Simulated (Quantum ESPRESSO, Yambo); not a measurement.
# Quasiparticle renormalisation factor Z at the band edges of MgO from the valence density and ε∞

A G₀W₀ calculation corrects a Kohn–Sham level by Z times the difference between the self-energy and the exchange-correlation potential. An error in Z therefore passes straight into the corrected gap of MgO, and into barrier heights built on it for tunnel junctions. Z is also the share of the spectrum left in the main quasiparticle peak. Here it is estimated from the valence density and the dielectric constant ε∞ alone. This first attempt contains an error, which is found and corrected further on.

## One pole for the screening

The starting point is the self-energy to first order in the screened interaction W. Its exchange part doesn't depend on energy, so only the correlation part Σᶜ contributes to the slope Σ′ = dΣ/dE.

The first approximation treats the crystal as homogeneous and gives the screening one pole at each wavenumber:

ε⁻¹(q,ω) − 1 = ωₚ²/(ω² − ω̃_q²)

Setting ω = 0 fixes the pole through the static ε(q):

ω̃_q = ωₚ/√(1 − 1/ε(q))

The second approximation is a model for the static function, with T_q = ħ²q²/2m₀ as the free recoil energy:

ε(q) = 1 + [1/(ε∞ − 1) + q²/q_TF² + (T_q/ħωₚ)²]⁻¹

The three terms give ε∞ at long waves, Thomas–Fermi screening when the gap term vanishes, and the free-electron limit at large q.

An intermediate state of energy E_s gives Σᶜ a pole at E_s − ħω̃_q if it is filled and at E_s + ħω̃_q if it is empty. The weight is v(q)(1 − 1/ε)ħω̃_q/2, with v(q) the bare Coulomb interaction, times a squared matrix element. Near the gap, both kinds of state contribute a negative slope, proportional to 1/(ħω̃_q + |E_s − E|)².

The third approximation replaces |E_s − E| by T_q. The squared matrix elements then sum to one by closure, and the angular integral leaves

−Σ′ = (2/π)(e²/4πε₀) ∫ f(q) dq

f(q) = (1 − 1/ε(q)) ħω̃_q / [2(ħω̃_q + T_q)²]

The renormalisation factor is Z = 1/(1 − Σ′).

## Numbers for MgO

The starting structure came from the Materials Project. The dielectric constant is a computed value, from a run with fewer bands and a lower cutoff for the local fields than the screening in the G₀W₀ reference used further on. That run also warned that its band limit cuts through a group of degenerate levels.

| quantity | symbol | value | unit | origin |
| --- | --- | --- | --- | --- |
| volume of the cell | V | 18.44 | Å³ | from the cell |
| valence electrons in the cell: 1 Mg × 2 + 1 O × 6 | N | 8 | – | counted from the periodic table |
| origin of the cell | cell | relaxed in the database | – | structure |
| k-point mesh of the calculation | k | 6×6×6 | – | setting of the run |
| RPA dielectric constant with local fields on the mesh of the run | ε_∞ | 3.064 | – | computed [1] |
| Kohn-Sham gap on the mesh | E_g | 4.895 | eV | computed [2] |
| frequency treatment of the reference | ω | Godby-Needs plasmon pole | – | setting of the run |

[1] Computed: Yambo 5.3.0, RPA response with local fields on PBE, plane waves, norm-conserving pseudopotentials.

[2] Computed: Yambo 5.3.0, G0W0 on PBE, plane waves, norm-conserving pseudopotentials.

Constants: ħ^2/2m_0 = 3.81 eV Å²; e^2/4πε_0 = 14.4 eV Å; a_B = 0.52918 Å.

The valence density is

n = N/V = 8/18.44 Å³ = 0.4338 Å⁻³

The plasma energy follows from (ħωₚ)² = 8πn(e²/4πε₀)(ħ²/2m₀):

ħωₚ = √(8π × 0.4338 Å⁻³ × 14.400 eV Å × 3.8100 eV Å²) = 24.46 eV

The Thomas–Fermi wavenumber is

q_TF = √[4(3π²n)^(1/3)/(πa_B)] = √[4 × (3π² × 0.4338)^(1/3)/(π × 0.52918)] = 2.374 Å⁻¹

The integral is taken by the midpoint rule, with intervals of 0.5 Å⁻¹ from zero to 4.5 Å⁻¹.

model screening and integrand at the centres of intervals of 0.5 1/Å (from the model's formulas):

| q (1/Å) | 1/ε | ħω̃ (eV) | recoil (eV) | integrand (1/eV) |
| --- | --- | --- | --- | --- |
| 0.25 | 0.331 | 29.9 | 0.238 | 0.0110 |
| 0.75 | 0.372 | 30.9 | 2.14 | 0.00889 |
| 1.25 | 0.451 | 33.0 | 5.95 | 0.00597 |
| 1.75 | 0.557 | 36.7 | 11.7 | 0.00347 |
| 2.25 | 0.667 | 42.4 | 19.3 | 0.00186 |
| 2.75 | 0.763 | 50.2 | 28.8 | 9.53×10⁻⁴ |
| 3.25 | 0.835 | 60.2 | 40.2 | 4.92×10⁻⁴ |
| 3.75 | 0.886 | 72.4 | 53.6 | 2.60×10⁻⁴ |
| 4.25 | 0.921 | 87.0 | 68.8 | 1.42×10⁻⁴ |

The first row, for example, is

f = (1 − 0.331) × 29.9/[2 × (29.9 + 0.238)²] = 0.0110 eV⁻¹

The last column adds up to

∑f = 0.0330 eV⁻¹

The entries nearly halve from row to row at the end, so the omitted tail is below about one per cent. The slope is

(2/π) × 14.400 eV Å × 0.0330 eV⁻¹ × 0.5 Å⁻¹ = 0.151

Inserted in the formula for Z, this gives

Z = 1/(1 − 0.151) = 1.18

## A peak with too much weight

This value cannot stand. The spectral function is nowhere negative and integrates to one, so no single peak can hold more than the whole.

The integral is sound, but it gives −Σ′, and its value was inserted as Σ′. Filled and empty states both make Σ fall with energy, so Σ′ = −0.151 and the two minus signs combine:

Z = 1/(1 + 0.151) = 0.869

About 13 % of the weight thus leaves the main peak. In the model, the long-wave pole sets the energy scale of the satellite that takes it up:

ħω̃₀ = ħωₚ/√(1 − 1/ε∞) = 24.46 eV/√(1 − 1/3.064) = 29.8 eV

The table below lists this as the distance of the plasmon satellite from a valence peak, but it is an average over the energy losses, not the position of their maximum. A long tail of losses at high energy can lift the average well above the actual plasmon peak. No loss spectrum is used here to check it, so the value shouldn't serve to assign a peak in a measured spectrum. The G₀W₀ spectral function has an error of its own: it tends to put the satellite deeper than one plasmon energy below the main peak.

| step | symbol | value | unit |
| --- | --- | --- | --- |
| valence-electron density | n | 0.4338 | 1/Å³ |
| free-electron plasma energy | ħω_p | 24.46 | eV |
| Thomas-Fermi wavenumber | q_TF | 2.374 | 1/Å |
| sum of the integrand | Σf | 0.0330 | 1/eV |
| minus the slope | -Σ' | 0.151 | – |
| renormalisation factor | Z | 0.869 | – |
| energy of the plasmon satellite below a valence peak, long-wave limit | ħω~_0 | 29.8 | eV |

## Against a G₀W₀ calculation

The reference is a G₀W₀ calculation on PBE, not a measurement. Its slope is the mean of 1/Z − 1 over the two band edges.

| quantity | model | reference value | unit | model less reference |
| --- | --- | --- | --- | --- |
| Z, against G₀W₀ at the valence-band top | 0.869 | 0.804 (a) | – | +0.065 (+8.1 %) |
| Z, against the conduction-band bottom | 0.869 | 0.852 (a) | – | +0.017 (+2.0 %) |
| slope, against the mean of the two edges | 0.151 | 0.209 (a) | – | −0.0580 (−28 %) |

(a) Full calculation, as in [2].

The estimate is 0.017 too high at the conduction-band bottom and 0.065 too high at the valence-band top. The slope is a harder test than Z, where the one in the denominator dilutes the error: it comes out 28 % too small.

One cause can be argued from the sum rules. The model pole satisfies both the static limit and the total oscillator strength of the eight electrons counted, so ω̃² is an average of the squared excitation frequencies, weighted by their share in the static screening. Real excitations are spread out, starting near the Kohn–Sham gap of 4.895 eV. At small recoil the slope follows the average of 1/ω, which is never less than the inverse of the root-mean-square frequency. The single pole therefore makes the slope too small and Z too near one.

The reference also uses one pole, of the Godby–Needs kind, but fits it to the static response and the response at one imaginary frequency iω₀. The fitted function ω²/(ω² + ω₀²) is concave in ω², so for the same electrons and the diagonal response this pole lies no higher than the sum-rule pole. That has the right sign. To explain the whole miss in the mean slope at unchanged static screening, the pole would have to be lower by roughly a third. The comparison isn't strict, because the reference also treats the magnesium 2s and 2p electrons as valence. They add oscillator strength, and screening at large q, that the model leaves out. The static screening differs too, since ε∞ comes from a run with fewer bands and a lower local-field cutoff. How far ε∞ would move at the settings of the reference isn't tested here. In the model, a small relative change in ε∞ alters the slope by a smaller relative amount, in the same direction.

A lower pole common to both edges doesn't by itself explain why their Z values differ by about 0.05 in the reference. A homogeneous model has only one Z, whereas the reference has local fields and the true matrix elements. A likely reason, conjectured here, is that the valence top couples strongly to other states of the narrow, filled oxygen 2p bands, at energy differences below the free recoil. Removing the recoil altogether would raise the integrand by about 14 % at 0.75 Å⁻¹ and 40 % at 1.25 Å⁻¹, so the effect can be large enough to matter.

For MgO, the model thus agrees with this reference to better than a tenth in Z, but can't give the difference between the edges. The agreement holds for the settings used; the convergence of ε∞ and of the reference Z with bands, cutoff and k-points isn't shown. Since the reference is itself a plasmon-pole calculation, the comparison doesn't test the one-pole form, and it says nothing about the satellite energy.

## Range of validity

The formula applies to bulk, undoped MgO, at energies whose distance from the band edges is small compared with ħω̃_q, and at temperatures where kT is far below the gap. Deep in the valence region, the poles of Σ come close and a single slope no longer describes it.

Doping adds a low-energy carrier plasmon, which needs its own pole. In films a few layers thick, long-wave screening is no longer described by the bulk ε∞, and a layer response must replace it. The lattice is held still throughout: MgO is polar, and coupling to its optical phonons lowers the physical Z further within a phonon energy of the edges. Where the electronic slope is no longer small compared with one, first order in W is insufficient, and a cumulant expansion or vertex corrections take over.

Measured cost of this study's runs, whether or not they are used above (PBE, MgO, 2 atoms, cutoff 76 Ry), all on 4 MPI ranks of Arm Neoverse V1, shared host:

| program | run | k-mesh | bands | wall time |
| --- | --- | --- | --- | --- |
| Quantum ESPRESSO's pw.x | SCF | 8×8×8 | – | 2.2 s |
| Quantum ESPRESSO's pw.x | states at fixed density | 6×6×6 | 84 | 3.2 s |

Each time is that of one step. Some steps read the files of earlier runs, which need not all be listed here.

[This study's Quantum ESPRESSO runs used version 7.5.]
